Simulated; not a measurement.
# Cost against accuracy in the optics of Te2W (model structure)

How far do the settings move the optical read-outs of Te2W (model structure)? The structure is a model built here, which may or may not match a known phase.

Main program and level: unnamed code; DFT, PBE, plane-wave PAW, default files, scalar-relativistic, independent-particle optical response without local fields.

Report form: the programs' logs are mostly left out.

**1. The structure**

The cell holds 3 atoms: 1 W and 2 Te. Its edges and angles: a = 3.577 Å, b = 6.196 Å, c = 31.131 Å, α = 90.0°, β = 90.0°, γ = 30.0°. All Mo replaced by W in a single layer of Te2Mo. Vacuum lies along c. The height across the vacuum is the one that the program set for its solve, not the one typed.

**2. Relaxation**

Spectra hang on bond lengths, so the cell is first brought to its minimum.

This step: DFT, PBE, plane-wave PAW, default files, scalar-relativistic, relaxation.

File input.yaml:

```yaml
crystal:
  lattice:
    - [3.5771094, 0.0, 0.0]
    - [5.36566409, 3.09786761, 0.0]
    - [0.0, 0.0, 19.6051888]
  atoms:
    - { symbol: W, position: [0.0, 0.66666667, 0.5] }
    - { symbol: Te, position: [0.0, 0.0, 0.5934843] }
    - { symbol: Te, position: [0.0, 0.0, 0.4065157] }
  periodic: [true, true, false]
kpoints:
  mp_grid: { grid: [15, 15, 1] }
scf:
  occupations: { method: fermi_dirac, width: 0.05 }
hamiltonian:
  xc: pbe
  pseudopotentials: { kind: paw }
output:
  forces: true
  stress: true
relax:
  f_tol: 0.02
  max_steps: 50
  cell: {}
```

The run is started by

```sh
$ dft run input.yaml --threads 4 --pin off --max-ram 8192MiB --backend cpu --events-out ev --progress --plain --runs-dir out
```

The job ended after 25 s (4 threads of Arm Neoverse V2, shared host; peak memory 0.76 GiB; 96 s of CPU time).

With the open boundary the program solves in a cell lengthened to 31.1 Å along the normal; volumes below are of that cell.

Step by step:

```csv
step,energy less that of the first step (eV),largest force component (eV/Å),volume (Å³)
1,0.0000,0.3613,344.98
2,0.0638,1.1024,342.27
3,-0.0117,0.0348,341.39
4,-0.0118,0.0015,341.33
5*,-0.0116,0.0016,341.33
```

Relaxation steps marked * repeat the geometry before them on a plane-wave basis chosen anew for their cell, so energy and pressure can jump there. Relaxation step 2 was tried and not accepted.

Forces are held to the 12 operations that the run works with; a distortion that breaks them can't arise in this run.

```csv
cell as run,before,after,change
a (Å),3.577,3.558,-0.5 %
b (Å),6.196,6.163,-0.5 %
```

The atoms that moved most (Å, along periodic axes as changes of fractional coordinates times the final cell, across vacuum about the mean position):

```csv
atom,dx,dy,dz,length
Te2,0.000,0.000,-0.019,0.019
Te3,0.000,0.000,0.019,0.019
```

Final coordinates:

```xyz
3
Lattice="3.5582 0.0000 0.0000 5.3373 3.0815 0.0000 0.0000 0.0000 31.1311" Properties=species:S:1:pos:R:3
W     3.5582    2.0543    9.8026
Te    0.0000    0.0000   11.6163
Te    0.0000    0.0000    7.9889
```

The relaxation ends with a largest force component of 0.0016 eV/Å.

**3. Spectrum**

With the density converged, the vertical transitions are summed over the zone.

This step: DFT, PBE, plane-wave PAW, default files, scalar-relativistic, independent-particle optical response without local fields.

File input.yaml:

```yaml
crystal:
  lattice:
    - [3.5581771728, 5.7e-09, 0.0]
    - [5.3372657542, 3.0814718314, 0.0]
    - [0.0, 0.0, 18.63]
  atoms:
    - { symbol: W, position: [0.0, 0.6666666667, 0.5] }
    - { symbol: Te, position: [0.0, 0.0, 0.5973538059] }
    - { symbol: Te, position: [0.0, 0.0, 0.4026461941] }
kpoints:
  mp_grid: { grid: [15, 15, 1] }
scf:
  occupations: { method: fixed }
hamiltonian:
  xc: pbe
  pseudopotentials: { kind: paw }
output:
  optics:
    e_range: [0, 10]
    de: 0.05
    sigma: 0.1
    nscf_kmesh: { grid: [27, 27, 1] }
    bands: { spectra_wanted_up_to: 10 }
```

Elapsed: 52 s, on 4 threads; peak memory 1.6 GiB.

Numbers from this step:

```
static polarisability along x                         : 10.24 Å
onset (0.5 % absorbance, or the direct gap if higher) : 1.062 eV
strongest absorbance peak                             : 3.697 eV
peak absorbance                                       : 24.05 %
least direct gap on the mesh                          : 1.062 eV
bands summed                                          : 50
spectra valid up to                                   : 13.32 eV
program's estimate of the k-sum error in Im epsilon   : 0.77 %
electrons in the f-sum                                : 23.91
```

The absorbance of the free sheet, E ∥ x or y by photon energy; read off at these points:

```csv
photon energy (eV),"absorbance of the free sheet, E ∥ x or y (%)"
0.750,0
1.000,0.745
1.250,3.82
1.500,3.68
1.750,5.31
2.000,16.6
2.250,13.7
2.500,12.1
2.750,8.06
3.000,17.0
3.250,21.9
3.500,22.1
3.700,24.0
3.750,23.5
4.000,22.4
4.250,16.9
4.500,14.5
4.750,16.9
5.000,14.9
5.250,21.2
5.350,23.6
5.500,19.7
5.750,11.3
6.000,7.10
6.250,7.44
6.500,8.87
6.750,10.8
7.000,9.52
7.250,8.29
7.500,8.74
7.750,9.88
8.000,12.3
8.250,16.5
8.500,17.1
8.550,17.9
8.750,15.0
9.000,16.3
9.250,14.1
9.500,12.2
9.750,11.8
10.000,9.97
```

**4. Spin-orbit coupling**

Spin-orbit coupling splits p, d and f bands, most on heavy atoms, and doubles the states to solve for.

This step: DFT, PBE, plane-wave PAW, default files, with spin-orbit coupling, independent-particle optical response without local fields.

input.yaml, as its differences from that of step 3:

```diff
@@ -15,3 +15,6 @@
   xc: pbe
-  pseudopotentials: { kind: paw }
+  pseudopotentials: { kind: paw_fr }
+magnetization:
+  noncollinear: true
+  spin_orbit: true
 output:
```

Run time: 7.2 min. Hardware: 4 threads; peak memory 4.2 GiB.

This step gave:

```
static polarisability along x                         : 10.69 Å
onset (0.5 % absorbance, or the direct gap if higher) : 0.7523 eV
strongest absorbance peak                             : 3.319 eV
peak absorbance                                       : 23.22 %
least direct gap on the mesh                          : 0.7453 eV
bands summed                                          : 100
spectra valid up to                                   : 13.08 eV
program's estimate of the k-sum error in Im epsilon   : 0.63 %
electrons in the f-sum                                : 23.87
```

The absorbance of the free sheet has structure finer than the step of the table below, so its rows give means over 0.25 eV, whole bins alone (the curve runs from 0 to 10 eV). Peaks (eV: height): base run 2.000: 16.6, 3.700: 24.0, 5.350: 23.6, 8.550: 17.9; spin-orbit coupling 2.200: 15.9, 3.300: 23.1, 4.000: 21.4, 5.600: 19.6, 8.450: 17.7.

The runs together. Table of absorbance of the free sheet by photon energy; means over each step:

```csv
photon energy (eV),base run (%),spin-orbit coupling (%)
0.50,0,0.00226
0.75,0.00271,0.649
1.00,1.14,1.82
1.25,3.70,2.82
1.50,3.71,6.34
1.75,6.52,9.08
2.00,15.5,10.4
2.25,14.0,14.6
2.50,11.4,10.6
2.75,8.30,15.8
3.00,16.6,16.2
3.25,21.9,21.0
3.50,22.2,17.0
3.75,22.9,19.6
4.00,21.4,20.8
4.25,17.1,17.8
4.50,14.8,16.5
4.75,16.0,15.0
5.00,15.1,16.3
5.25,20.5,18.0
5.50,19.5,18.2
5.75,12.0,14.8
6.00,7.57,9.17
6.25,7.16,8.07
6.50,8.86,9.79
6.75,10.7,10.5
7.00,9.67,9.17
7.25,8.56,9.23
7.50,8.76,9.26
7.75,10.2,10.6
8.00,13.0,12.2
8.25,15.8,15.9
8.50,16.7,17.0
8.75,15.6,15.7
9.00,16.1,14.1
9.25,14.3,13.9
9.50,12.5,12.9
9.75,11.7,12.1
```

The static polarisability goes from 10.2 to 10.7 Å, the least direct gap goes from 1.06 to 0.745 eV, the onset goes from 1.06 to 0.752 eV and the strongest peak goes from 3.70 to 3.32 eV, at 8.4 times the base run's time.

**5. Scissors of 0.5 eV**

A scissors shift moves all empty bands up rigidly, as a cheap stand-in for the quasiparticle correction.

This step: DFT, PBE, plane-wave PAW, default files, scalar-relativistic, independent-particle optical response without local fields.

input.yaml, as its differences from that of step 4:

```diff
@@ -15,6 +15,3 @@
   xc: pbe
-  pseudopotentials: { kind: paw_fr }
-magnetization:
-  noncollinear: true
-  spin_orbit: true
+  pseudopotentials: { kind: paw }
 output:
@@ -24,2 +21,3 @@
     sigma: 0.1
+    scissors: 0.5
     nscf_kmesh: { grid: [27, 27, 1] }
```

It took 53 s on 4 threads; peak memory 1.6 GiB; 3.4 min of CPU time.

Numbers from this step:

```
static polarisability along x                         : 8.669 Å
onset (0.5 % absorbance, or the direct gap if higher) : 1.562 eV
strongest absorbance peak                             : 4.196 eV
peak absorbance                                       : 26.29 %
least direct gap on the mesh                          : 1.562 eV
bands summed                                          : 48
spectra valid up to                                   : 13.06 eV
program's estimate of the k-sum error in Im epsilon   : 0.76 %
electrons in the f-sum                                : 23.53
```

The absorbance of the free sheet has structure finer than the step of the table below, so its rows give means over 0.25 eV, whole bins alone (the curve runs from 0 to 10 eV). Peaks (eV: height): base run 2.000: 16.6, 3.700: 24.0, 5.350: 23.6, 8.550: 17.9; scissors of 0.5 eV 2.500: 19.8, 4.200: 26.3, 5.850: 25.1, 9.050: 18.7.

The runs together. Table of absorbance of the free sheet by photon energy; means over each step:

```csv
photon energy (eV),base run (%),scissors of 0.5 eV (%)
0.50,0,0
0.75,0.00271,0
1.00,1.14,0
1.25,3.70,0.00424
1.50,3.71,1.66
1.75,6.52,5.09
2.00,15.5,4.88
2.25,14.0,8.14
2.50,11.4,18.5
2.75,8.30,16.6
3.00,16.6,13.4
3.25,21.9,9.64
3.50,22.2,18.8
3.75,22.9,24.4
4.00,21.4,24.5
4.25,17.1,25.1
4.50,14.8,23.3
4.75,16.0,18.7
5.00,15.1,16.2
5.25,20.5,17.4
5.50,19.5,16.3
5.75,12.0,21.9
6.00,7.57,20.8
6.25,7.16,12.9
6.50,8.86,8.14
6.75,10.7,7.68
7.00,9.67,9.47
7.25,8.56,11.4
7.50,8.76,10.3
7.75,10.2,9.09
8.00,13.0,9.29
8.25,15.8,10.8
8.50,16.7,13.6
8.75,15.6,16.6
9.00,16.1,17.5
9.25,14.3,16.3
9.50,12.5,16.9
9.75,11.7,15.0
```

The static polarisability goes from 10.2 to 8.67 Å, the least direct gap goes from 1.06 to 1.56 eV, the onset goes from 1.06 to 1.56 eV and the strongest peak goes from 3.70 to 4.20 eV, at about the same cost.

**6. Cost and result**

Times are for 4 threads of Arm Neoverse V2, shared host. The runs compared:

```csv
no.,run,least direct gap on the mesh (eV),"onset (0.5 % absorbance, or the direct gap if higher) (eV)",static polarisability along x (Å),strongest absorbance peak (eV),time,memory (GiB)
1,spectrum,1.062,1.062,10.24,3.697,52 s,1.6
2,spin-orbit coupling,0.7453,0.7523,10.69,3.319,7.2 min,4.2
3,scissors of 0.5 eV,1.562,1.562,8.669,4.196,53 s,1.6
```

**7. Outcome**

```json
{
  "static polarisability along x": "10.2 Å",
  "onset (0.5 % absorbance, or the direct gap if higher)": "1.06 eV",
  "strongest absorbance peak": "3.70 eV",
  "peak absorbance": "24.0 %"
}
```

The static polarisability moves most in “scissors of 0.5 eV” (-15 %) and “spin-orbit coupling” (+4 %). Lines 0.1 eV wide carry a tail of absorption under the direct gap, past the threshold already at 0.98 eV. Across the runs of step 6 the least direct gap on the mesh runs from 0.745 eV (spin-orbit coupling) to 1.56 eV (scissors of 0.5 eV), while the wall time spans a factor of 8.4. Excitons and phonon-assisted transitions are missing, and so are local fields; PBE gaps are as a rule too small, which pulls the onset down and the polarisability up. In the base run ε includes the program's bounded estimate of what the bands above those summed add. Spin-orbit coupling is left out of the base run although heavy atoms are present. In the base run the cell is 18.6 Å high, and the in-plane polarisability is (ε − 1) times that height over 4π; a run in another cell uses its own height. Besides steps told in other documents, this task had 1 step that the program refused or didn't finish; those not told in a step above aren't shown.

[Logs are printed without paths, hosts, clocks, repeated set-up lines and the standing remarks that a program may print on its own settings, such as how far it seeks lower states.]

[Hosts, paths, dates, database ids (printed as entryN), source tags and the programs' standing remarks are cut or masked in the printed files.]
